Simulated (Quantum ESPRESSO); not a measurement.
# Li2O (Fm-3m): what a setting does to the phonons, part 3 of 5

Which settings are enough for the phonons of Li2O (Fm-3m)?

Quantum ESPRESSO 7.5; DFT LDA, scalar-relativistic, plane waves, PseudoDojo norm-conserving pseudopotentials.

So far. Step 6 (Zone-centre analysis): The rule moves no optical mode by more than 0.1 cm⁻¹. Step 7 (The LO-TO splitting (1 0 0)): The field moves one mode, from 481 to 742 cm⁻¹; the others stay. The relaxed cell has a = 4.491 Å (conventional setting).

**9. Linear response at Γ, k mesh 2×2×2**

It starts from a fresh copy of the ground state of step 8.

Input file ph.in:

```
phonons
 &inputph
    prefix='x',
    outdir='./tmp',
    fildyn='s.dyn',
    tr2_ph=1.0d-18,
    epsil=.true.,
 /
0.000000000000 0.000000000000 0.000000000000
```

Command:

```console
$ OMP_NUM_THREADS=1 mpirun -n 4 ph.x -nk 2 -in ph.in > ph.out
```

What it wrote:

```text
[banners, grids, parts of the stress and lines that vanish by symmetry left out]
[banner, memory and clock lines left out]
Program PHONON v.7.5

[...]
Exchange-correlation= PW
                           (   1   4   0   0   0   0   0)
[...]
kinetic-energy cut-off    =      84.0000  Ry
     charge density cut-off    =     336.0000  Ry
     convergence threshold     =      1.0E-18
[...]
Exchange-correlation= PW
                           (   1   4   0   0   0   0   0)
[...]
q = (   0.0000000   0.0000000   0.0000000 )
     49 Sym.Ops. (with q -> -q+G )
     G cutoff =  613.0302  (   8024 G-vectors)     FFT grid: ( 36, 36, 36)
     number of k points=     3
[...]
Mode symmetry, O_h (m-3m)  point group:
[...]
Dielectric constant
[...]
End of electric fields calculation
          Dielectric constant in cartesian axis
          (       4.243089064       0.000000000       0.000000000 )
[...]
Effective charges Sum: Mean:       -0.97507
[...]
Effective charges (d Force / dE) in cartesian axis with asr applied:
           atom    1  Li    Mean Z*:        1.23623
[...]
atom    2  Li    Mean Z*:        1.23623
[...]
atom    3  O     Mean Z*:       -2.47247
[...]
q = (    0.000000000   0.000000000   0.000000000 )
[...]
freq (    1) =       0.068001 [THz] =       2.268261 [cm-1]
     freq (    2) =       0.068001 [THz] =       2.268261 [cm-1]
     freq (    3) =       0.068001 [THz] =       2.268261 [cm-1]
     freq (    4) =      11.764393 [THz] =     392.417910 [cm-1]
     freq (    5) =      11.764393 [THz] =     392.417910 [cm-1]
     freq (    6) =      11.764393 [THz] =     392.417910 [cm-1]
     freq (    7) =      17.041529 [THz] =     568.444209 [cm-1]
     freq (    8) =      17.041529 [THz] =     568.444209 [cm-1]
     freq (    9) =      17.041529 [THz] =     568.444209 [cm-1]
[...]
Mode symmetry, O_h (m-3m)  point group:
     freq (   1-   3) =          2.3  [cm-1]   --> T_1u G_15  G_4- I
     freq (   4-   6) =        392.4  [cm-1]   --> T_1u G_15  G_4- I
     freq (   7-   9) =        568.4  [cm-1]   --> T_2g G_25' G_5+ R
```

Run time: 12 s. Hardware: 4 MPI ranks of Arm Neoverse V1, shared host; 47 s of CPU time.

**10. Ground state, k mesh 3×3×3**

Input file scf.in:

```
 &control
    calculation='scf',
    prefix='x',
    outdir='./tmp',
    pseudo_dir='./pseudo',
    tprnfor=.true.,
    tstress=.true.,
 /
 &system
    ibrav=2,
    celldm(1)=8.48694095,
    nat=3,
    ntyp=2,
    ecutwfc=84.0,
    occupations='fixed',
    nbnd=8,
 /
 &electrons
    conv_thr=1.0d-12,
    mixing_beta=0.7,
    electron_maxstep=100,
 /
ATOMIC_SPECIES
 Li      6.9400  Li.upf
 O      15.9990  O.upf
ATOMIC_POSITIONS crystal
 Li     0.750000000   0.750000000   0.750000000
 Li     0.250000000   0.250000000   0.250000000
 O      0.000000000   0.000000000   0.000000000
K_POINTS automatic
 3 3 3 0 0 0
```

Command:

```console
$ OMP_NUM_THREADS=1 mpirun -n 4 pw.x -nk 4 -in scf.in > scf.out
```

What it wrote:

```text
[banners, grids, parts of the stress and lines that vanish by symmetry left out]
[banner, memory and clock lines left out]
Program PWSCF v.7.5

[...]
kinetic-energy cutoff     =      84.0000  Ry
     charge density cutoff     =     336.0000  Ry
     scf convergence threshold =      1.0E-12
[...]
Exchange-correlation= SLA  PW   NOGX NOGC
                           (   1   4   0   0   0   0   0)
[...]
48 Sym. Ops., with inversion, found
[...]
number of k points=     4
[...]
End of self-consistent calculation
[...]
highest occupied, lowest unoccupied level (ev):     3.0461    8.8953
!    total energy              =     -61.75214329 Ry
[...]
convergence has been achieved in  12 iterations
[...]
atom    1 type  1   force =    -0.00000000    0.00000000   -0.00000000
     atom    2 type  1   force =     0.00000000   -0.00000000    0.00000000
     atom    3 type  2   force =     0.00000000    0.00000000    0.00000000
     Total force =     0.000000     Total SCF correction =     0.000000
[...]
total   stress  (Ry/bohr**3)                   (kbar)     P=        1.01
[...]
XML data file, charge density, pseudopotentials, collected wavefunctions
```

The job ended after 1.4 s (4 MPI ranks; 5 s of CPU time).

**11. Zone-centre response, k mesh 3×3×3**

It starts from a fresh copy of the ground state of step 10.

ph.in is that of step 9.

Command:

```console
$ OMP_NUM_THREADS=1 mpirun -n 4 ph.x -nk 4 -in ph.in > ph.out
```

What it wrote:

```text
[banners, grids, parts of the stress and lines that vanish by symmetry left out]
[banner, memory and clock lines left out]
Program PHONON v.7.5

[...]
Exchange-correlation= PW
                           (   1   4   0   0   0   0   0)
[...]
kinetic-energy cut-off    =      84.0000  Ry
     charge density cut-off    =     336.0000  Ry
     convergence threshold     =      1.0E-18
[...]
Exchange-correlation= PW
                           (   1   4   0   0   0   0   0)
[...]
q = (   0.0000000   0.0000000   0.0000000 )
     49 Sym.Ops. (with q -> -q+G )
     G cutoff =  613.0302  (  16049 G-vectors)     FFT grid: ( 36, 36, 36)
     number of k points=     4
[...]
Mode symmetry, O_h (m-3m)  point group:
[...]
Dielectric constant
[...]
End of electric fields calculation
          Dielectric constant in cartesian axis
          (       3.063615946       0.000000000       0.000000000 )
[...]
Effective charges Sum: Mean:       -0.11511
[...]
Effective charges (d Force / dE) in cartesian axis with asr applied:
           atom    1  Li    Mean Z*:        0.92659
[...]
atom    2  Li    Mean Z*:        0.92659
[...]
atom    3  O     Mean Z*:       -1.85319
[...]
q = (    0.000000000   0.000000000   0.000000000 )
[...]
freq (    1) =       0.043289 [THz] =       1.443980 [cm-1]
     freq (    2) =       0.043289 [THz] =       1.443980 [cm-1]
     freq (    3) =       0.043289 [THz] =       1.443980 [cm-1]
     freq (    4) =      14.171444 [THz] =     472.708488 [cm-1]
     freq (    5) =      14.171444 [THz] =     472.708488 [cm-1]
     freq (    6) =      14.171444 [THz] =     472.708488 [cm-1]
     freq (    7) =      16.923432 [THz] =     564.504918 [cm-1]
     freq (    8) =      16.923432 [THz] =     564.504918 [cm-1]
     freq (    9) =      16.923432 [THz] =     564.504918 [cm-1]
[...]
Mode symmetry, O_h (m-3m)  point group:
     freq (   1-   3) =          1.4  [cm-1]   --> T_1u G_15  G_4- I
     freq (   4-   6) =        472.7  [cm-1]   --> T_1u G_15  G_4- I
     freq (   7-   9) =        564.5  [cm-1]   --> T_2g G_25' G_5+ R
```

The job ended after 11 s (4 MPI ranks).

**12. Self-consistent run for the response, k mesh 4×4×4**

scf.in, as its differences from that of step 10:

```diff
@@ -30,2 +30,2 @@
 K_POINTS automatic
- 3 3 3 0 0 0
+ 4 4 4 0 0 0
```

Command:

```console
$ OMP_NUM_THREADS=1 mpirun -n 4 pw.x -nk 4 -in scf.in > scf.out
```

What it wrote:

```text
[banners, grids, parts of the stress and lines that vanish by symmetry left out]
[banner, memory and clock lines left out]
Program PWSCF v.7.5

[...]
kinetic-energy cutoff     =      84.0000  Ry
     charge density cutoff     =     336.0000  Ry
     scf convergence threshold =      1.0E-12
[...]
Exchange-correlation= SLA  PW   NOGX NOGC
                           (   1   4   0   0   0   0   0)
[...]
48 Sym. Ops., with inversion, found
[...]
number of k points=     8
[...]
End of self-consistent calculation
[...]
highest occupied, lowest unoccupied level (ev):     3.0237    8.0040
!    total energy              =     -61.75383700 Ry
[...]
convergence has been achieved in  11 iterations
[...]
atom    1 type  1   force =     0.00000000    0.00000000    0.00000000
     atom    2 type  1   force =    -0.00000000    0.00000000   -0.00000000
     atom    3 type  2   force =    -0.00000000   -0.00000000   -0.00000000
     Total force =     0.000000     Total SCF correction =     0.000000
[...]
total   stress  (Ry/bohr**3)                   (kbar)     P=       -0.14
[...]
XML data file, charge density, pseudopotentials, collected wavefunctions
```

The job ended after 1.6 s (4 MPI ranks; 6.1 s of CPU time).

**13. Linear response at Γ, k mesh 4×4×4**

It starts from a fresh copy of the ground state of step 12.

ph.in is that of step 11.

Command:

```console
$ OMP_NUM_THREADS=1 mpirun -n 4 ph.x -nk 4 -in ph.in > ph.out
```

What it wrote:

```text
[banners, grids, parts of the stress and lines that vanish by symmetry left out]
[banner, memory and clock lines left out]
Program PHONON v.7.5

[...]
Exchange-correlation= PW
                           (   1   4   0   0   0   0   0)
[...]
kinetic-energy cut-off    =      84.0000  Ry
     charge density cut-off    =     336.0000  Ry
     convergence threshold     =      1.0E-18
[...]
Exchange-correlation= PW
                           (   1   4   0   0   0   0   0)
[...]
q = (   0.0000000   0.0000000   0.0000000 )
     49 Sym.Ops. (with q -> -q+G )
     G cutoff =  613.0302  (  16049 G-vectors)     FFT grid: ( 36, 36, 36)
     number of k points=     8
[...]
Mode symmetry, O_h (m-3m)  point group:
[...]
Dielectric constant
[...]
End of electric fields calculation
          Dielectric constant in cartesian axis
          (       2.939906120       0.000000000       0.000000000 )
[...]
Effective charges Sum: Mean:       -0.02115
[...]
Effective charges (d Force / dE) in cartesian axis with asr applied:
           atom    1  Li    Mean Z*:        0.89615
[...]
atom    2  Li    Mean Z*:        0.89615
[...]
atom    3  O     Mean Z*:       -1.79230
[...]
q = (    0.000000000   0.000000000   0.000000000 )
[...]
freq (    1) =       0.091342 [THz] =       3.046848 [cm-1]
     freq (    2) =       0.091342 [THz] =       3.046848 [cm-1]
     freq (    3) =       0.091342 [THz] =       3.046848 [cm-1]
     freq (    4) =      14.387793 [THz] =     479.925106 [cm-1]
     freq (    5) =      14.387793 [THz] =     479.925106 [cm-1]
     freq (    6) =      14.387793 [THz] =     479.925106 [cm-1]
     freq (    7) =      16.883577 [THz] =     563.175524 [cm-1]
     freq (    8) =      16.883577 [THz] =     563.175524 [cm-1]
     freq (    9) =      16.883577 [THz] =     563.175524 [cm-1]
[...]
Mode symmetry, O_h (m-3m)  point group:
     freq (   1-   3) =          3.0  [cm-1]   --> T_1u G_15  G_4- I
     freq (   4-   6) =        479.9  [cm-1]   --> T_1u G_15  G_4- I
     freq (   7-   9) =        563.2  [cm-1]   --> T_2g G_25' G_5+ R
```

The job ended after 17 s (4 MPI ranks).

**14. Ground state, k mesh 6×6×6**

scf.in, as its differences from that of step 12:

```diff
@@ -30,2 +30,2 @@
 K_POINTS automatic
- 4 4 4 0 0 0
+ 6 6 6 0 0 0
```

Command:

```console
$ OMP_NUM_THREADS=1 mpirun -n 4 pw.x -nk 4 -in scf.in > scf.out
```

What it wrote:

```text
[banners, grids, parts of the stress and lines that vanish by symmetry left out]
[banner, memory and clock lines left out]
Program PWSCF v.7.5

[...]
kinetic-energy cutoff     =      84.0000  Ry
     charge density cutoff     =     336.0000  Ry
     scf convergence threshold =      1.0E-12
[...]
Exchange-correlation= SLA  PW   NOGX NOGC
                           (   1   4   0   0   0   0   0)
[...]
48 Sym. Ops., with inversion, found
[...]
number of k points=    16
[...]
End of self-consistent calculation
[...]
highest occupied, lowest unoccupied level (ev):     3.0196    8.0034
!    total energy              =     -61.75405468 Ry
[...]
convergence has been achieved in  13 iterations
[...]
atom    1 type  1   force =    -0.00000000    0.00000000   -0.00000000
     atom    2 type  1   force =     0.00000000    0.00000000    0.00000000
     atom    3 type  2   force =     0.00000000    0.00000000    0.00000000
     Total force =     0.000000     Total SCF correction =     0.000000
[...]
total   stress  (Ry/bohr**3)                   (kbar)     P=       -0.31
[...]
XML data file, charge density, pseudopotentials, collected wavefunctions
```

It took 2.4 s on 4 MPI ranks; 9.3 s of CPU time.

**15. Linear response at Γ, k mesh 6×6×6**

It starts from a fresh copy of the ground state of step 14.

ph.in is that of step 13.

Command:

```console
$ OMP_NUM_THREADS=1 mpirun -n 4 ph.x -nk 4 -in ph.in > ph.out
```

What it wrote:

```text
[banners, grids, parts of the stress and lines that vanish by symmetry left out]
[banner, memory and clock lines left out]
Program PHONON v.7.5

[...]
Exchange-correlation= PW
                           (   1   4   0   0   0   0   0)
[...]
kinetic-energy cut-off    =      84.0000  Ry
     charge density cut-off    =     336.0000  Ry
     convergence threshold     =      1.0E-18
[...]
Exchange-correlation= PW
                           (   1   4   0   0   0   0   0)
[...]
q = (   0.0000000   0.0000000   0.0000000 )
     49 Sym.Ops. (with q -> -q+G )
     G cutoff =  613.0302  (  16049 G-vectors)     FFT grid: ( 36, 36, 36)
     number of k points=    16
[...]
Mode symmetry, O_h (m-3m)  point group:
[...]
Dielectric constant
[...]
End of electric fields calculation
          Dielectric constant in cartesian axis
          (       2.897743532       0.000000000      -0.000000000 )
[...]
Effective charges Sum: Mean:        0.00017
[...]
Effective charges (d Force / dE) in cartesian axis with asr applied:
           atom    1  Li    Mean Z*:        0.88899
[...]
atom    2  Li    Mean Z*:        0.88899
[...]
atom    3  O     Mean Z*:       -1.77799
[...]
q = (    0.000000000   0.000000000   0.000000000 )
[...]
freq (    1) =       0.045268 [THz] =       1.509990 [cm-1]
     freq (    2) =       0.045268 [THz] =       1.509990 [cm-1]
     freq (    3) =       0.045268 [THz] =       1.509990 [cm-1]
     freq (    4) =      14.420662 [THz] =     481.021516 [cm-1]
     freq (    5) =      14.420662 [THz] =     481.021516 [cm-1]
     freq (    6) =      14.420662 [THz] =     481.021516 [cm-1]
     freq (    7) =      16.873101 [THz] =     562.826054 [cm-1]
     freq (    8) =      16.873101 [THz] =     562.826054 [cm-1]
     freq (    9) =      16.873101 [THz] =     562.826054 [cm-1]
[...]
Mode symmetry, O_h (m-3m)  point group:
     freq (   1-   3) =          1.5  [cm-1]   --> T_1u G_15  G_4- I
     freq (   4-   6) =        481.0  [cm-1]   --> T_1u G_15  G_4- I
     freq (   7-   9) =        562.8  [cm-1]   --> T_2g G_25' G_5+ R
```

Run time: 30 s. Hardware: 4 MPI ranks; 2 min of CPU time.

**16. Linear response at Γ, k mesh 8×8×8**

It starts from a fresh copy of the ground state of step 4.

ph.in is that of step 15.

What it wrote:

```text
[banners, grids, parts of the stress and lines that vanish by symmetry left out]
[banner, memory and clock lines left out]
Program PHONON v.7.5

[...]
Exchange-correlation= PW
                           (   1   4   0   0   0   0   0)
[...]
kinetic-energy cut-off    =      84.0000  Ry
     charge density cut-off    =     336.0000  Ry
     convergence threshold     =      1.0E-18
[...]
Exchange-correlation= PW
                           (   1   4   0   0   0   0   0)
[...]
q = (   0.0000000   0.0000000   0.0000000 )
     49 Sym.Ops. (with q -> -q+G )
     G cutoff =  613.0302  (  16049 G-vectors)     FFT grid: ( 36, 36, 36)
     number of k points=    29
[...]
Mode symmetry, O_h (m-3m)  point group:
[...]
Dielectric constant
[...]
End of electric fields calculation
          Dielectric constant in cartesian axis
          (       2.896850575       0.000000000       0.000000000 )
[...]
Effective charges Sum: Mean:        0.00035
[...]
Effective charges (d Force / dE) in cartesian axis with asr applied:
           atom    1  Li    Mean Z*:        0.88889
[...]
atom    2  Li    Mean Z*:        0.88889
[...]
atom    3  O     Mean Z*:       -1.77778
[...]
q = (    0.000000000   0.000000000   0.000000000 )
[...]
freq (    1) =       0.012366 [THz] =       0.412486 [cm-1]
     freq (    2) =       0.012366 [THz] =       0.412486 [cm-1]
     freq (    3) =       0.012366 [THz] =       0.412486 [cm-1]
     freq (    4) =      14.421218 [THz] =     481.040052 [cm-1]
     freq (    5) =      14.421218 [THz] =     481.040052 [cm-1]
     freq (    6) =      14.421218 [THz] =     481.040052 [cm-1]
     freq (    7) =      16.872694 [THz] =     562.812497 [cm-1]
     freq (    8) =      16.872694 [THz] =     562.812497 [cm-1]
     freq (    9) =      16.872694 [THz] =     562.812497 [cm-1]
[...]
Mode symmetry, O_h (m-3m)  point group:
     freq (   1-   3) =          0.4  [cm-1]   --> T_1u G_15  G_4- I
     freq (   4-   6) =        481.0  [cm-1]   --> T_1u G_15  G_4- I
     freq (   7-   9) =        562.8  [cm-1]   --> T_2g G_25' G_5+ R
```

It took 55 s on 4 MPI ranks; 3.6 min of CPU time.

The highest optical mode without the LO-TO term lies at 562.8 cm⁻¹, -0.0 from the run before, and the lowest at 481.0 cm⁻¹.

**17. Ground state, k mesh 12×12×12**

scf.in, as its differences from that of step 14:

```diff
@@ -30,2 +30,2 @@
 K_POINTS automatic
- 6 6 6 0 0 0
+ 12 12 12 0 0 0
```

Command:

```console
$ OMP_NUM_THREADS=1 mpirun -n 4 pw.x -nk 4 -in scf.in > scf.out
```

What it wrote:

```text
[banners, grids, parts of the stress and lines that vanish by symmetry left out]
[banner, memory and clock lines left out]
Program PWSCF v.7.5

[...]
kinetic-energy cutoff     =      84.0000  Ry
     charge density cutoff     =     336.0000  Ry
     scf convergence threshold =      1.0E-12
[...]
Exchange-correlation= SLA  PW   NOGX NOGC
                           (   1   4   0   0   0   0   0)
[...]
48 Sym. Ops., with inversion, found
[...]
number of k points=    72
[...]
End of self-consistent calculation
[...]
highest occupied, lowest unoccupied level (ev):     3.0194    8.0034
!    total energy              =     -61.75405767 Ry
[...]
convergence has been achieved in  13 iterations
[...]
atom    1 type  1   force =    -0.00000000   -0.00000000    0.00000000
     atom    2 type  1   force =     0.00000000    0.00000000    0.00000000
     atom    3 type  2   force =     0.00000000    0.00000000    0.00000000
     Total force =     0.000000     Total SCF correction =     0.000000
[...]
total   stress  (Ry/bohr**3)                   (kbar)     P=       -0.32
[...]
XML data file, charge density, pseudopotentials, collected wavefunctions
```

Run time: 7.5 s. Hardware: 4 MPI ranks.

**18. Linear response at Γ, k mesh 12×12×12**

It starts from a fresh copy of the ground state of step 17.

ph.in is that of step 16.

Command:

```console
$ OMP_NUM_THREADS=1 mpirun -n 4 ph.x -nk 4 -in ph.in > ph.out
```

What it wrote:

```text
[banners, grids, parts of the stress and lines that vanish by symmetry left out]
[banner, memory and clock lines left out]
Program PHONON v.7.5

[...]
Exchange-correlation= PW
                           (   1   4   0   0   0   0   0)
[...]
kinetic-energy cut-off    =      84.0000  Ry
     charge density cut-off    =     336.0000  Ry
     convergence threshold     =      1.0E-18
[...]
Exchange-correlation= PW
                           (   1   4   0   0   0   0   0)
[...]
q = (   0.0000000   0.0000000   0.0000000 )
     49 Sym.Ops. (with q -> -q+G )
     G cutoff =  613.0302  (  16049 G-vectors)     FFT grid: ( 36, 36, 36)
     number of k points=    72
[...]
Mode symmetry, O_h (m-3m)  point group:
[...]
Dielectric constant
[...]
End of electric fields calculation
          Dielectric constant in cartesian axis
          (       2.897461157      -0.000000000      -0.000000000 )
[...]
Effective charges Sum: Mean:        0.00007
[...]
Effective charges (d Force / dE) in cartesian axis with asr applied:
           atom    1  Li    Mean Z*:        0.88895
[...]
atom    2  Li    Mean Z*:        0.88895
[...]
atom    3  O     Mean Z*:       -1.77790
[...]
q = (    0.000000000   0.000000000   0.000000000 )
[...]
freq (    1) =       0.074541 [THz] =       2.486428 [cm-1]
     freq (    2) =       0.074541 [THz] =       2.486428 [cm-1]
     freq (    3) =       0.074541 [THz] =       2.486428 [cm-1]
     freq (    4) =      14.421414 [THz] =     481.046583 [cm-1]
     freq (    5) =      14.421414 [THz] =     481.046583 [cm-1]
     freq (    6) =      14.421414 [THz] =     481.046583 [cm-1]
     freq (    7) =      16.872609 [THz] =     562.809668 [cm-1]
     freq (    8) =      16.872609 [THz] =     562.809668 [cm-1]
     freq (    9) =      16.872609 [THz] =     562.809668 [cm-1]
[...]
Mode symmetry, O_h (m-3m)  point group:
     freq (   1-   3) =          2.5  [cm-1]   --> T_1u G_15  G_4- I
     freq (   4-   6) =        481.0  [cm-1]   --> T_1u G_15  G_4- I
     freq (   7-   9) =        562.8  [cm-1]   --> T_2g G_25' G_5+ R
```

It took 2 min on 4 MPI ranks.

The highest optical mode without the LO-TO term lies at 562.8 cm⁻¹, +0.0 from the run before, and the lowest at 481.1 cm⁻¹.

(Part 3 of 5 ends here.)

[Host names and launcher messages were left out of these logs when they were recorded.]

[Logs are printed without paths, hosts, clocks, repeated set-up lines and the standing remarks that a program may print on its own settings, such as how far it seeks lower states.]

[Hosts, paths, dates, database ids (printed as entryN), source tags and the programs' standing remarks are cut or masked in the printed files.]
